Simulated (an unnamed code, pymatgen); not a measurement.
# La4Sb3: a ladder of relaxations against experiment, part 2 of 2

The experiment: a structure determination of La4Sb3 (Acta Crystallographica B (24,1968-38,1982) 36 221 1980; from the Crystallography Open Database) gives coordinates of symmetry I-43d and, in the standard setting, a = 9.6490 Å; the temperature isn't stated. Of 1 other database entry left by a screen for date, conditions and known doubts (one for each paper, copies merged, outliers from papers on other subjects dropped), 1 agrees within 0.3 % on the edges; its volume differs by -0.6 %. The calculations give a static lattice, without the thermal and zero-point expansion that the measured cell holds, so a cell somewhat smaller than measured can be the better one. How near does each level of theory come, and at what cost?

Plane-wave DFT relaxations.

So far, conv a (Å): step 2 (PBEsol, the base run) 9.57; step 3 (r2SCAN, cutoff 500 eV) 9.72; step 4 (LDA) 9.49.

### 5. PBEsol-D3(BJ)

Level of this step: DFT, PBEsol-D3(BJ), plane waves, PAW files of the set soft_1, scalar-relativistic, no spin, cell and ions relaxed at zero pressure, no thermal or zero-point expansion; PAW set soft_1 (unnamed code).

A dispersion term is added to PBEsol, to see how much it pulls the cell in.

Contents of input.yaml:

```yaml
crystal:
  lattice:
    - [-4.8245, 4.8245, 4.8245]
    - [4.8245, -4.8245, 4.8245]
    - [4.8245, 4.8245, -4.8245]
  atoms:
    - { symbol: La, position: [0.14126, 0.14126, 0.14126] }
    - { symbol: La, position: [0.85874, 0.5, 0.0] }
    - { symbol: La, position: [0.5, 0.0, 0.35874] }
    - { symbol: La, position: [0.0, 0.85874, 0.5] }
    - { symbol: La, position: [0.35874, 0.5, 0.0] }
    - { symbol: La, position: [0.64126, 0.64126, 0.64126] }
    - { symbol: La, position: [0.0, 0.35874, 0.5] }
    - { symbol: La, position: [0.5, 0.0, 0.85874] }
    - { symbol: Sb, position: [0.25, 0.625, 0.375] }
    - { symbol: Sb, position: [0.375, 0.25, 0.625] }
    - { symbol: Sb, position: [0.75, 0.875, 0.125] }
    - { symbol: Sb, position: [0.125, 0.75, 0.875] }
    - { symbol: Sb, position: [0.625, 0.375, 0.25] }
    - { symbol: Sb, position: [0.875, 0.125, 0.75] }
kpoints:
  mp_grid: { grid: [5, 5, 5] }
scf:
  occupations: { method: fermi_dirac, width: 0.05 }
hamiltonian:
  xc: pbesol
  pseudopotentials: { kind: paw, paw: { folder: soft_1 }, xc_functional: pbe }
  dispersion: d3bj
relax:
  f_tol: 0.01
  max_steps: 60
  cell: { stress_tol: 0.02 }
output:
  forces: true
  stress: true
```

Started as:

```sh
> dft run input.yaml --threads 4 --pin off --max-ram 8192MiB --backend cpu --events-out ev --progress --plain --runs-dir out
```

Numbers of over 12 decimals in the logs are rounded to 6 here.

What it wrote:

```text
[...]
Crystal: 14 atoms, lattice volume = 449.176 Å³
Basis set: ecut = 420 eV, 8685 PW (Γ), exchange–correlation on 120×120×120 points (8 copies of the dense FFT grid, shifted against one another)
Bands: 107, of which v1, the nominal top of the filled ones, is band 89 counted from 1 (88 counted from 0)
Symmetry: 24 space group operations
[...]
- { symbol: La, position: [0.644784, 0.644784, 0.644784] }
    - { symbol: La, position: [0.0, 0.355216, 0.5] }
    - { symbol: La, position: [0.500000, 0.0, 0.855216] }
    - { symbol: Sb, position: [0.250000, 0.625, 0.375] }
    - { symbol: Sb, position: [0.375000, 0.25, 0.625] }
    - { symbol: Sb, position: [0.75, 0.875, 0.125000] }
    - { symbol: Sb, position: [0.125000, 0.75, 0.875] }
    - { symbol: Sb, position: [0.625, 0.375, 0.250000] }
    - { symbol: Sb, position: [0.875, 0.125000, 0.75] }
[key lines of the parts left out:]
SCF converged after 6 iterations
Free energy (F): -87764.504342 eV
Fermi energy:    12.336424 eV
P = ⅓ Tr σ = -0.0005 GPa (-0.005 kbar)
```

The job ended after 60 s (4 threads of Intel Xeon Platinum 8375C at 2.90GHz (Ice Lake), shared host; peak memory 1.5 GiB).

Conventional cell: a = 9.4205 Å (-2.37 %); volume 29.858 Å³ an atom.

PBEsol-D3(BJ): volume error -6.9 %, against -2.5 % for PBEsol; the edges move by 1.54 % at most.

### 6. r2SCAN+rVV10

Semilocal functionals miss long-range dispersion, so an attractive term is added, which should shrink the cell. rVV10 is a nonlocal functional of the density, not a sum over atom pairs. The cutoff is 500 eV.

input.yaml: that of step 5 with these lines changed.

```diff
@@ -25,5 +25,5 @@
 hamiltonian:
-  xc: pbesol
-  pseudopotentials: { kind: paw, paw: { folder: soft_1 }, xc_functional: pbe }
-  dispersion: d3bj
+  xc: r2scan
+  pseudopotentials: { kind: paw, paw: { folder: soft_1 } }
+  dispersion: rvv10
 relax:
```

What it wrote:

```text
[...]
Crystal: 14 atoms, lattice volume = 449.176 Å³
Basis set: ecut = 500 eV, 11393 PW (Γ), exchange–correlation on 288×288×288 points (64 copies of the dense FFT grid, shifted against one another)
Bands: 107, of which v1, the nominal top of the filled ones, is band 89 counted from 1 (88 counted from 0)
Symmetry: 24 space group operations
[...]
- { symbol: La, position: [0.0, 0.358339, 0.5] }
    - { symbol: La, position: [0.500000, 0.0, 0.858339] }
    - { symbol: Sb, position: [0.250000, 0.625, 0.375000] }
    - { symbol: Sb, position: [0.375000, 0.25, 0.625] }
    - { symbol: Sb, position: [0.750000, 0.875000, 0.125000] }
    - { symbol: Sb, position: [0.125000, 0.750000, 0.875000] }
    - { symbol: Sb, position: [0.625, 0.375000, 0.250000] }
    - { symbol: Sb, position: [0.875000, 0.125000, 0.750000] }
[key lines of the parts left out:]
SCF converged after 5 iterations
Free energy (F): -89104.041381 eV
Fermi energy:    11.557783 eV
P = ⅓ Tr σ = -0.0033 GPa (-0.033 kbar)
```

The job ended after 2.2 min (4 threads; peak memory 2.9 GiB).

Conventional cell: a = 9.6760 Å (+0.28 %); volume 32.354 Å³ an atom.

r2SCAN+rVV10: volume error +0.8 %, against +2.4 % for r2SCAN; the edges move by 0.50 % at most.

### 7. All runs together

| run | Δa (%) | ΔV (%) | largest atom shift from the start (Å) | wall time |
| --- | --- | --- | --- | --- |
| PBEsol | -0.84 | -2.5 | 0.014 | 55 s |
| r2SCAN | +0.78 | +2.4 | 0.003 | 1.7 min |
| LDA | -1.66 | -4.9 | 0.021 | 63 s |
| PBEsol-D3(BJ) | -2.37 | -6.9 | 0.029 | 60 s |
| r2SCAN+rVV10 | +0.28 | +0.8 | 0.003 | 2.2 min |

Shifts are changes of fractional coordinates times the final cell. The unnamed code times are on 4 threads of Intel Xeon Platinum 8375C at 2.90GHz (Ice Lake), shared host.

### 8. What came out

```json
{
 "measured volume": "32.084 Å³ an atom",
 "range over the levels shown, base settings": "-6.9 to +2.4 %",
 "a, r2SCAN+rVV10": "9.6760 Å (measured 9.6490 Å)"
}
```

In words: Among the levels shown here at base settings, nearest the measured volume is r2SCAN+rVV10 (+0.8 %) and furthest PBEsol-D3(BJ) (-6.9 %). Thermal and zero-point motion add to the measured volume, from a few tenths of a percent in stiff or open networks to a few percent in soft salts, soft metals and crystals of the lightest elements, and a static lattice lacks it, so the fair target lies somewhat below the measured value, by an amount that wasn't calculated. The other entries differ from the reference by up to 0.6 % in volume. The order among levels that lie close together is therefore not settled, and convergence was looked at for the base level at most. PBEsol adds 2.4 points of volume to LDA, and both lie below the measurement. Dispersion changes the volume by -4.4 points in PBEsol-D3(BJ) and -1.5 points in r2SCAN+rVV10. Pairwise terms ignore metallic screening; in a metal they tend to overbind, and a gain from them may be a cancelling of errors. No denser mesh or higher cutoff was run at the base level, so convergence in that isn't shown. Among the unnamed-code levels shown, wall times run from 55 s (PBEsol) to 2.2 min (r2SCAN+rVV10); they depend on the number of relaxation steps and on a shared host as well as on the functional. The series held 2 more runs that this account leaves out, of which 1 used unsound settings on purpose. A further level at base settings is among them, so «nearest», «furthest» and the ranges hold for the levels shown alone.

[Logs are printed without paths, hosts, clocks, repeated set-up lines and the standing remarks that a program may print on its own settings, such as how far it seeks lower states.]

[Hosts, paths, dates, database ids (printed as entryN), source tags and the programs' standing remarks are cut or masked in the printed files.]

[Quantum ESPRESSO's closing line is left out.]
